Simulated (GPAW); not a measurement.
Two runs for the O K edge of atom 3 in AlWO4 (Cmmm). Run A: GPAW, LDA, excited-electron core hole (neutral cell), 12-atom cell with 5.4 Å between holes, 5×5×5 k points, dipole transitions, Gaussian full width 0.9 eV up to 4 eV, rising linearly to 3.5 eV at 25 eV, without spin-orbit coupling. Run B differs in one choice.

Energy from the lowest empty level; intensity scaled to a mean of 1 over the first 20 eV:

```csv
E (eV),A,B
-2.00,0.00,0.00
-1.25,0.00,0.00
-0.50,0.12,0.11
0.25,0.87,0.86
1.00,0.63,0.65
1.75,0.55,0.54
2.50,0.28,0.32
3.25,0.26,0.15
4.00,2.06,1.41
4.75,1.51,1.97
5.50,0.83,0.86
6.25,0.96,0.94
7.00,1.19,1.16
7.75,1.37,1.34
8.50,1.81,1.68
9.25,2.00,2.06
10.00,1.86,1.97
10.75,2.10,2.05
11.50,1.96,2.00
12.25,1.28,1.39
13.00,0.78,0.85
13.75,0.61,0.65
14.50,0.55,0.59
15.25,0.48,0.53
16.00,0.41,0.45
16.75,0.40,0.40
17.50,0.44,0.42
18.25,0.51,0.48
19.00,0.57,0.54
19.75,0.59,0.58
20.50,0.59,0.58
21.25,0.58,0.57
22.00,0.56,0.56
22.75,0.53,0.53
23.50,0.50,0.50
24.25,0.49,0.48
25.00,0.50,0.48
25.75,0.53,0.50
26.50,0.56,0.53
27.25,0.59,0.57
28.00,0.64,0.60
28.75,0.72,0.65
29.50,0.85,0.74
30.25,1.02,0.88
31.00,1.18,1.05
31.75,1.31,1.21
```

What was changed?
a) the volume of the cell
b) the plane-wave cutoff
c) the k mesh of the field
d) the k mesh of the spectrum

(a): run B changes the volume scale from 1 to 0.97. Against the first run the r.m.s. difference is 12 %. The highest intensity below 16 eV goes from 4.3 eV (2.39) to 4.5 eV (2.31). Other settings could leave a like mark; this is the one that was changed.

Measured cost of the runs behind these results (GPAW, LDA, AlWO4, cutoff 500 eV), all on 2 MPI ranks of Arm Neoverse V2, shared host:

| run | atoms | k-mesh | spectrum's k-mesh | empty bands | core hole | wall time |
| --- | --- | --- | --- | --- | --- | --- |
| SCF | 6 | 6×6×9 | – | – | – | 23 s |
| core-level spectrum | 12 | 4×4×4 | 5×5×5 | 84 | XCH | 2.3 min |
| core-level spectrum | 12 | 4×4×4 | 5×5×5 | 82 | XCH | 2.3 min |

[Banner, clock and machine lines of the logs are left out without a mark of their own.]

[Logs are printed without paths, hosts, clocks, repeated set-up lines and the standing remarks that a program may print on its own settings, such as how far it seeks lower states.]

[Hosts, paths, dates, database ids (printed as entryN), source tags and the programs' standing remarks are cut or masked in the printed files.]

[Lists of maxima count a maximum above −3 eV only where it reaches 4 % of the highest in the window and stands out from its surroundings by 2 % of it (1.5 % where it reaches 55 %); shoulders and weaker maxima are passed over, and of the rest the first, up to two pre-edge ones and the few strongest are named.]
